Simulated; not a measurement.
# Preparing AlBO3 (R-3c) as a host crystal

Before any defect goes in: AlBO3 (R-3c) at rest, and how it screens a charge.

Main program and level: unnamed code; plane-wave PAW DFT, PBEsol; relaxation of the host's cell and atoms, in the first sound run; inputs show where later runs differ.

### Step 1. The structure

It takes space group R-3c (No. 167, trigonal). The conventional cell has a = 4.505 Å, b = 4.505 Å, c = 13.903 Å, α = 90.00°, β = 90.00°, γ = 120.00°. Al has 6 O at 1.94 Å nearest. Nearest to B lie 3 O at 1.39 Å. Nearest to O lie 1 B at 1.39 Å and 2 Al at 1.94 Å. Farther neighbours and most contacts between anions are not listed.

### Step 2. Host cell relaxation

Lattice and positions are set free, within the symmetry that the program keeps.

Input file cell/input.yaml:

```yaml
crystal:
  lattice:
    - [2.2527389, 1.3006194, 4.6343053]
    - [-2.2527389, 1.3006194, 4.6343053]
    - [0.0, -2.6012388, 4.6343053]
  atoms:
    - { symbol: Al, position: [1.0, 1.0, 0.0] }
    - { symbol: Al, position: [0.5, 0.5, 0.5] }
    - { symbol: B, position: [0.25, 0.25, 0.25] }
    - { symbol: B, position: [0.75, 0.75, 0.75] }
    - { symbol: O, position: [0.25, 0.942096, 0.557904] }
    - { symbol: O, position: [0.942096, 0.557904, 0.25] }
    - { symbol: O, position: [0.442096, 0.75, 0.057904] }
    - { symbol: O, position: [0.75, 0.057904, 0.442096] }
    - { symbol: O, position: [0.057904, 0.442096, 0.75] }
    - { symbol: O, position: [0.557904, 0.25, 0.942096] }
basis:
  ecutwfc: 420
  xc_grid: 2
hamiltonian:
  xc: pbesol
kpoints:
  mp_grid: { grid: [7, 7, 7] }
scf:
  occupations: { method: fixed }
  max_iter: 100
relax:
  f_tol: 0.005
  max_steps: 60
  cell: {}
output:
  forces: true
  stress: true
checkpoint:
  write: "../cell.run"
  compress: false
  write_wavefunctions: false
  write_every: 100000
```

The run is started by

```bash
$ dft run input.yaml --threads 32 --pin off --max-ram 84787MiB --backend cpu --events-out ev --progress --plain --runs-dir out
```

Numbers of over 12 decimals in the logs are rounded to 6 here.

Log:

```text
[... repeated set-up lines and file paths are left out, and long positions are rounded to six places ...]
Engine: dft, aarch64-unknown-linux-gnu
Pseudopotentials: kind: paw
Pseudopotential: Al, paw, valence charge 3, recommended cutoff 420 eV (normal), Al.paw
Pseudopotential: B, paw, valence charge 3, recommended cutoff 420 eV (normal), B.paw
Pseudopotential: O, paw, valence charge 6, recommended cutoff 420 eV (normal), O.paw
Functional definition: PBEsol
  exchange = pbesol_x
  correlation = pbesol_c
Crystal: 10 atoms, lattice volume = 81.470 Å³
Basis set: ecut = 420 eV, 1605 PW (Γ), exchange–correlation on 72×72×72 points (8 copies of the dense FFT grid, shifted against one another)
Bands: 34, of which v1, the nominal top of the filled ones, is band 24 counted from 1 (23 counted from 0)
Symmetry: 12 space group operations
Space group: R-3c (ITA 167), of the structure as read, at distance tolerance 4.3e-5 Å
k-points: 44 of 343
Non-local potential: Al, projectors of the file, l = 0: 2, l = 1: 2, l = 2: 1
Non-local potential: B, projectors of the file, l = 0: 2, l = 1: 2, l = 2: 1
Non-local potential: O, projectors of the file, l = 0: 2, l = 1: 2, l = 2: 1
PAW form: soft (Blöchl's): semilocal exchange-correlation on the pseudo side does not see the compensation charge
PAW frozen core: Al, regenerated for the run's functional, and the local potential with it (the file was generated under x = pbe(κ = 0.804, μ = 0.219515), c = pbe(β = 0.066725))
PAW frozen core: B, regenerated for the run's functional, and the local potential with it (the file was generated under x = pbe(κ = 0.804, μ = 0.219515), c = pbe(β = 0.066725))
PAW frozen core: O, regenerated for the run's functional, and the local potential with it (the file was generated under x = pbe(κ = 0.804, μ = 0.219515), c = pbe(β = 0.066725))
PAW one-centre angular grid: Al, 110 points (default); XC on 64 Gauss nodes
PAW one-centre angular grid: B, 110 points (default); XC on 64 Gauss nodes
PAW one-centre angular grid: O, 110 points (default); XC on 64 Gauss nodes
Initial density: superposition of atomic densities (neutral atoms: chi_scale 0, normalization atom), corrected by the library's trained network
Initial wavefunctions: pseudopotential atomic-orbital guess
Functional: x = pbesol(κ = 0.804, μ = 0.123457), c = pbesol(β = 0.046)
SCF iter   1: F=—  HF=-4731.999620 eV  |Δ(HF+E_count)|=         —  Δρ=1.45e-2  dr2=1.26e-1  Hψ=5721
preconditioner: auto → Resta (q_TF=auto, 2.498 Å⁻¹)  ε∞=3.7  [insulator: Δε(μ)=5.595 eV  Ē_g=17.441 eV  n_scr=20 (ndim 8)  ℏωp=28.5 eV  f_vac=0.000  ε∞_Penn≈3.7]
SCF iter   2: F=—  HF=-4731.962672 eV  |Δ(HF+E_count)|=   3.69e-2  Δρ=2.11e-3  dr2=2.78e-3  Hψ=2739
SCF iter   3: F=—  HF=-4731.962540 eV  |Δ(HF+E_count)|=   1.32e-4  Δρ=1.09e-3  dr2=7.06e-4  Hψ=1993
automatic band count: iteration 3 solves 33 bands in place of 34: the levels show a gap, and the empty bands left out lie too high to hold charge; the band table lists the bands solved (type scf.n_extra_bands for more)
SCF iter   4: F=—  HF=-4731.962564 eV  |Δ(HF+E_count)|=   2.40e-5  Δρ=1.55e-4  dr2=8.21e-6  Hψ=2198
SCF iter   5: F=—  HF=-4731.962585 eV  |Δ(HF+E_count)|=   2.10e-5  Δρ=2.23e-5  dr2=2.66e-7  Hψ=2188
SCF iter   6: F=-4731.962585 eV  HF=-4731.962585 eV  |Δ(HF+E_count)|=   7.68e-8  Δρ=3.54e-6  dr2=8.33e-9  Hψ=4593
SCF 1 converged in 6 iterations: F = -4731.962585 eV  dr2 = 8.33e-9
  greatest PAW one-centre occupation: 0.859 electrons in one spin orbital (limit 2), on the O atom at site 9 (counted from 0), in its partial waves of l = 0
relax step   1: F+E_penalty+E_count = -4731.96258501 eV  Δ(F+E_penalty+E_count) = +0.000e0 eV  max|allowed force component| = 4.750e-2 eV/Å  Δτ_max = 0.0000 Å  P = -5.237 GPa  Ω = 81.470 Å³  (6 SCF iters, dr2 threshold 1.00e-7 eV, accepted)
[... the SCF cycles and remarks between the steps are left out from here to the last step ...]
relax step   2: F+E_penalty+E_count = -4731.99393372 eV  Δ(F+E_penalty+E_count) = -3.135e-2 eV  max|allowed force component| = 2.784e-2 eV/Å  Δτ_max = 0.0003 Å  P = -2.404 GPa  Ω = 80.369 Å³  energy of the carried Pulay correction = +6.815e-3 eV  (5 SCF iters, dr2 threshold 1.00e-6 eV, accepted)
relax step   3: F+E_penalty+E_count = -4732.00652757 eV  Δ(F+E_penalty+E_count) = -1.259e-2 eV  max|allowed force component| = 2.271e-2 eV/Å  Δτ_max = 0.0039 Å  P = +0.247 GPa  Ω = 79.473 Å³  energy of the carried Pulay correction = +1.243e-2 eV  (5 SCF iters, dr2 threshold 1.00e-6 eV, accepted)
relax step   4: F+E_penalty+E_count = -4732.00641364 eV  Δ(F+E_penalty+E_count) = +1.139e-4 eV  max|allowed force component| = 3.714e-3 eV/Å  Δτ_max = 0.0001 Å  P = +0.015 GPa  Ω = 79.511 Å³  energy of the carried Pulay correction = +1.219e-2 eV  (4 SCF iters, dr2 threshold 4.52e-7 eV, accepted)
relax step   5: F+E_penalty+E_count = -4731.99584212 eV  Δ(F+E_penalty+E_count) = +1.057e-2 eV  max|allowed force component| = 3.140e-3 eV/Å  Δτ_max = 0.0000 Å  P = -0.228 GPa  Ω = 79.511 Å³  stress off target by 2.43e-1 GPa  SCF on the basis re-selected at this cell (its energy is not comparable with the rows above)  (5 SCF iters)
relax step   6: F+E_penalty+E_count = -4731.99644653 eV  Δ(F+E_penalty+E_count) = -6.044e-4 eV  max|allowed force component| = 1.091e-3 eV/Å  Δτ_max = 0.0003 Å  P = +0.007 GPa  Ω = 79.425 Å³  energy of the carried Pulay correction = +5.421e-4 eV  (4 SCF iters, dr2 threshold 1.48e-7 eV, accepted)
iter 1 solved again at ethr=3.42e-8 eV; its pass at ethr=3.10e-3 eV (dr2=1.64e-5 eV) is discarded
SCF iter   1: F=—  HF=-4731.995907 eV  |Δ(HF+E_count)|=         —  Δρ=1.21e-5  dr2=2.58e-8  Hψ=9717
SCF iter   2: F=—  HF=-4731.995921 eV  |Δ(HF+E_count)|=   1.36e-5  Δρ=5.98e-6  dr2=8.75e-9  Hψ=2311
SCF iter   3: F=—  HF=-4731.995921 eV  |Δ(HF+E_count)|=   7.64e-9  Δρ=1.84e-6  dr2=1.38e-9  Hψ=2385
SCF iter   4: F=-4731.995921 eV  HF=-4731.995921 eV  |Δ(HF+E_count)|=  1.97e-10  Δρ=3.46e-7  dr2=8.73e-11  Hψ=5755
SCF 7 converged in 4 iterations: F = -4731.995921 eV  dr2 = 8.73e-11
relax step   7: F+E_penalty+E_count = -4731.99592066 eV  Δ(F+E_penalty+E_count) = +5.259e-4 eV  max|allowed force component| = 1.053e-3 eV/Å  Δτ_max = 0.0000 Å  P = +0.001 GPa  Ω = 79.425 Å³  stress off target by 2.65e-3 GPa  SCF on the basis re-selected at this cell (its energy is not comparable with the rows above)  (4 SCF iters)
basis re-selected at this cell: Δ(F+E_penalty+E_count) = +5.259e-4 eV, ΔP = -0.006 GPa vs the last step (what re-selecting the basis moved, of the pressure what is left beyond the Pulay correction that the steps carried, after the strain that the cell walked [...]
SCF converged after 4 iterations
Free energy (F): -4731.995921 eV
Harris-Foulkes:  -4731.995921 eV  (|F-HF|=3.64e-12)
Internal energy: -4731.995921 eV  (E = F + TS)
E sigma→0 (E₀):  -4731.995921 eV
Fermi energy:    7.190773 eV
--- Per-component energies (eV) ---
  E_band       = -4.325589
  E_kinetic    = 1217.396511
  E_local      = -2068.074320  (includes V_loc(G=0)·N_el)
  E_nonlocal   = 332.588623
  E_hartree    = 723.688314
  E_xc         = -583.801170
  E_vxc        = -700.966498  (∫ρ·V_xc dr)
  E_paw        = -1979.377884  (= ΣΔE_a)
  E_vpaw       = -232.661848  (= ΣTr[D̂ρ^β])
  E_aug_tail   = 0.015296  (compensation charges beyond the density's cutoff)
  E_ewald      = -2374.710717
  E_core_change = 0.279427  (= ΣΔE_core)
  E_smearing   = -0.000000  (= −TS)
  E_closure    = 0.000000  (closes the sum)
  Σ components = -4731.995921   (vs F -4731.995921, Δ=0.00e0)
--- Forces (eV/Å), atoms counted from 1 ---
  atom   1  Al    -0.00000000     0.00000000     0.00000000
  atom   2  Al     0.00000000    -0.00000000     0.00000000
  atom   3  B      0.00000000     0.00000000     0.00000000
  atom   4  B     -0.00000000    -0.00000000    -0.00000000
  atom   5  O      0.00052668    -0.00091223     0.00000000
  atom   6  O     -0.00105335     0.00000000     0.00000000
  [... 4 more lines of this table ...]
  max |Σ_I F_I| component: 6.94e-18 eV/Å
--- Stress (GPa, compression-positive) ---
       -0.000004      -0.000000      -0.000000
       -0.000000      -0.000004      -0.000000
       -0.000000      -0.000000       0.002651
  P = ⅓ Tr σ = 0.0009 GPa (0.009 kbar)
--- Relaxed structure (5 steps of the walk, 5 accepted, 2 SCFs on fresh bases) ---
  F+E_penalty+E_count = -4731.99592066 eV   max|allowed force component| = 1.053e-3 eV/Å   (the final SCF, on the basis selected at the relaxed cell)
  cell:  # Å, volume = 79.4253 Å³
    - [2.237652, 1.291909, 4.579133]
    - [-2.237652, 1.291909, 4.579133]
    - [0, -2.583818, 4.579133]
  atoms:
    - { symbol: Al, position: [1.000000, 1.000000, 1.1102230246251565e-16] }
    - { symbol: Al, position: [0.500000, 0.500000, 0.500000] }
    - { symbol: B, position: [0.250000, 0.250000, 0.250000] }
    - { symbol: B, position: [0.750000, 0.750000, 0.750000] }
    - { symbol: O, position: [0.250000, 0.941263, 0.558737] }
    - { symbol: O, position: [0.941263, 0.558737, 0.25] }
  [... 4 more lines of this table ...]
```

The job ended after 2.4 s (32 threads of Arm Neoverse V2, shared host; peak memory 0.55 GiB).

Relaxation path:

```tsv
step	energy less that of the first step (eV)	largest force component (eV/Å)	pressure (GPa)	volume (Å³)
1	0.0000	0.0475	-5.24	81.47
2	-0.0313	0.0278	-2.40	80.37
3	-0.0439	0.0227	0.25	79.47
4	-0.0438	0.0037	0.02	79.51
5	-0.0333	0.0031	-0.23	79.51
6	-0.0339	0.0011	0.01	79.43
7*	-0.0333	0.0011	0.00	79.43
```

Relaxation steps marked * repeat the geometry before them on a plane-wave basis chosen anew for their cell, so energy and pressure can jump there. The log counts 2 steps on a newly chosen plane-wave basis, not all of them marked here; energy and pressure can jump at such steps.

Forces are held to the 12 operations that the run works with; a distortion that breaks them can't arise in this run.

```tsv
conventional cell, symmetrised	before	after	change
a (Å)	4.505	4.475	-0.7 %
b (Å)	4.505	4.475	-0.7 %
c (Å)	13.903	13.737	-1.2 %
volume (Å³/atom)	8.15	7.94	-2.5 %
```

Numbers from this step:

```yaml
pressure: 8.81e-4 GPa
```

The relaxation ends with a largest force component of 0.0011 eV/Å and a pressure of 0.00 GPa.

### Step 3. Dielectric tensors of the host

The response to a uniform electric field gives the electronic dielectric tensor.

This step: plane-wave PAW DFPT, PBEsol; dielectric tensors, Born charges and zone-centre modes of the host.

Input file eps/input.yaml:

```yaml
crystal:
  lattice:
    - [2.2376521246, 1.2919090565, 4.5791325286]
    - [-2.2376521246, 1.2919090565, 4.5791325286]
    - [0.0, -2.5838181129, 4.5791325286]
  atoms:
    - { symbol: Al, position: [1.0, 1.0, 0.0] }
    - { symbol: Al, position: [0.5, 0.5, 0.5] }
    - { symbol: B, position: [0.25, 0.25, 0.25] }
    - { symbol: B, position: [0.75, 0.75, 0.75] }
    - { symbol: O, position: [0.25, 0.9412632629, 0.5587367371] }
    - { symbol: O, position: [0.9412632629, 0.5587367371, 0.25] }
    - { symbol: O, position: [0.4412632629, 0.75, 0.0587367371] }
    - { symbol: O, position: [0.75, 0.0587367371, 0.4412632629] }
    - { symbol: O, position: [0.0587367371, 0.4412632629, 0.75] }
    - { symbol: O, position: [0.5587367371, 0.25, 0.9412632629] }
basis:
  ecutwfc: 420
hamiltonian:
  xc: pbesol
kpoints:
  mp_grid: { grid: [7, 7, 7] }
scf:
  occupations: { method: fixed }
  max_iter: 100
phonons:
  method: dfpt
  dielectric: true
  rigid_motions: translations
```

Log:

```text
[...]
Crystal: 10 atoms, lattice volume = 79.425 Å³
Basis set: ecut = 420 eV, 1563 PW (Γ), exchange–correlation on 72×72×72 points (8 copies of the dense FFT grid, shifted against one another)
Bands: 34, of which v1, the nominal top of the filled ones, is band 24 counted from 1 (23 counted from 0)
Symmetry: 12 space group operations
k-points: 172 of 343 (irreducible under 1 space group operation, time reversal used)
[...]
SCF iter   1: F=—  HF=-4732.033270 eV  |Δ(HF+E_count)|=         —  Δρ=1.47e-2  dr2=1.25e-1  Hψ=22379
[...]
SCF iter   8: F=-4731.995921 eV  HF=-4731.995921 eV  |Δ(HF+E_count)|=  5.46e-12  Δρ=1.19e-7  dr2=6.89e-12  Hψ=38811
SCF 1 converged in 8 iterations: F = -4731.995921 eV  dr2 = 6.89e-12
[...]
NSCF: frozen V_eff on 13 k-points
DFPT response loops at Γ: preconditioner auto → none (the input reference at scf.mixing.eps_inf says where Resta's filter doesn't serve); β = 0.50; Broyden in place of MSR1
SCF converged after 8 iterations
Free energy (F): -4731.995921 eV
[...]
Internal energy: -4731.995921 eV  (E = F + TS)
E sigma→0 (E₀):  -4731.995921 eV
Fermi energy:    7.190774 eV
[...]
--- Band table (eV; the first three rows and the last of 172) ---
[...]
--- Phonons (Γ-DFPT): 6 representative perturbations + reference, on 172 of 343 k-points (Σ response iterations 21) ---
  k mesh reduced under 1 symmetry operation, with k and −k counted as one. Each operation leaves every solved perturbation unchanged. A smaller set is not considered because the run solves the response to a homogeneous field
  ASR residual: 7.530e-5 → 0.000e0 eV/Å²; symmetrization residual: 9.807e-5 eV/Å²
  ASR residual per site (eV/Å²): 1.02e-5 1.02e-5 1.65e-5 1.65e-5 7.29e-5 7.53e-5 7.29e-5 7.29e-5 7.53e-5 7.29e-5
  Γ frequencies (cm⁻¹): 0.00 0.00 0.00 312.03 312.03 320.10 320.10 352.33 395.35 395.35 429.16 434.32 434.32 466.92 466.92 487.37 493.14 520.20 661.91 665.91 665.91 699.59 699.59 722.00 914.42 939.34 1243.70 1243.70 1249.98 1249.98
  ε∞ (high-frequency dielectric tensor):
        3.353654     0.000000    -0.000000
        0.000000     3.353654    -0.000000
        0.000000    -0.000000     3.064268
  ε⁰ (static dielectric tensor: ions relaxed, cell fixed):
        8.634704     0.000000     0.000000
        0.000000     8.634704    -0.000000
        0.000000    -0.000000     8.508549
  ε⁰ − ε∞ (ionic part):
        5.281050     0.000000     0.000000
        0.000000     5.281050     0.000000
        0.000000     0.000000     5.444281
  softest optical mode at Γ: 312.03 cm⁻¹; the repairs (sum rule, projections) moved no ω² at Γ by more than (8.68 cm⁻¹)²
  Born effective charges Z* (e; rows j = field, columns β = displacement):
    site 0:
         3.22045   -0.23663    0.00000
         0.23663    3.22045   -0.00000
        -0.00000   -0.00000    3.09733
    site 1:
         3.22045    0.23663   -0.00000
        -0.23663    3.22045   -0.00000
         0.00000   -0.00000    3.09733
    site 2:
         2.74602    0.00000    0.00000
        -0.00000    2.74602   -0.00000
         0.00000   -0.00000    1.30517
    site 3:
         2.74602   -0.00000    0.00000
        -0.00000    2.74602   -0.00000
        -0.00000   -0.00000    1.30517
    site 4:
        -1.79899    0.32880    0.25436
         0.32880   -2.17866    0.14685
         0.20362    0.11756   -1.46750
    site 5:
        -2.36849    0.00000    0.00000
        -0.00000   -1.60916   -0.29371
         0.00000   -0.23513   -1.46750
    site 6:
        -1.79899   -0.32880   -0.25436
        -0.32880   -2.17866    0.14685
        -0.20362    0.11756   -1.46750
    site 7:
        -1.79899    0.32880    0.25436
         0.32880   -2.17866    0.14685
         0.20362    0.11756   -1.46750
    site 8:
        -2.36849    0.00000    0.00000
        -0.00000   -1.60916   -0.29371
         0.00000   -0.23513   -1.46750
    site 9:
        -1.79899   -0.32880   -0.25436
        -0.32880   -2.17866    0.14685
        -0.20362    0.11756   -1.46750
  Z* charge neutrality: 8.630e-5 e pre-enforcement
  k-mesh period / interband length: 31.3 Å / 1.12 Å = 27.96 at k = (0.0000, 0.0000, 0.0000), direct gap 6.048 eV — 14 or more, which is no proof of convergence
  optical modes at Γ without the LO–TO term, one row a degenerate level:
      ω (cm⁻¹)  modes    IR ((D/Å)²/amu)
        312.03      2             0.0000
[...]
optical modes at Γ + LO–TO along q̂ = [1.0000, 0.0000, 0.0000]:
      ω (cm⁻¹)  modes    IR ((D/Å)²/amu)
[...]
optical modes at Γ + LO–TO along q̂ = [0.0000, 1.0000, 0.0000]:
      ω (cm⁻¹)  modes    IR ((D/Å)²/amu)
[...]
optical modes at Γ + LO–TO along q̂ = [0.0000, 0.0000, 1.0000]:
      ω (cm⁻¹)  modes    IR ((D/Å)²/amu)
[...]
466.92      2            56.2171
        493.14      1             0.0000
        504.34      1             1.6186
        520.20      1             0.0000
        665.91      2             0.0000
        699.59      2             7.4858
        722.00      1             0.0000
        852.18      1            38.5289
        914.42      1             0.0000
        939.34      1             0.0000
       1243.70      2           102.4627
       1249.98      2             0.0000
```

The job ended after 21 s (32 threads; peak memory 1.8 GiB; 8.1 min of CPU time).

Electronic dielectric tensor:

```
3.35 0.00 0.00
0.00 3.35 0.00
0.00 0.00 3.06
```

Static dielectric tensor:

```
8.63 0.00 0.00
0.00 8.63 0.00
0.00 0.00 8.51
```

The principal values of the electronic dielectric tensor are 3.06, 3.35 and 3.35. The principal values of the static dielectric tensor are 8.51, 8.63 and 8.63.

[end of part 1 of 2]

[Logs are printed without paths, hosts, clocks, repeated set-up lines and the standing remarks that a program may print on its own settings, such as how far it seeks lower states.]

[Hosts, paths, dates, database ids (printed as entryN), source tags and the programs' standing remarks are cut or masked in the printed files.]

[Runs of the host that timed out are not shown.]

[For some hosts the program warned that the k-mesh of the response run may be too coarse for force constants and the static dielectric constant; such warnings are not always shown.]
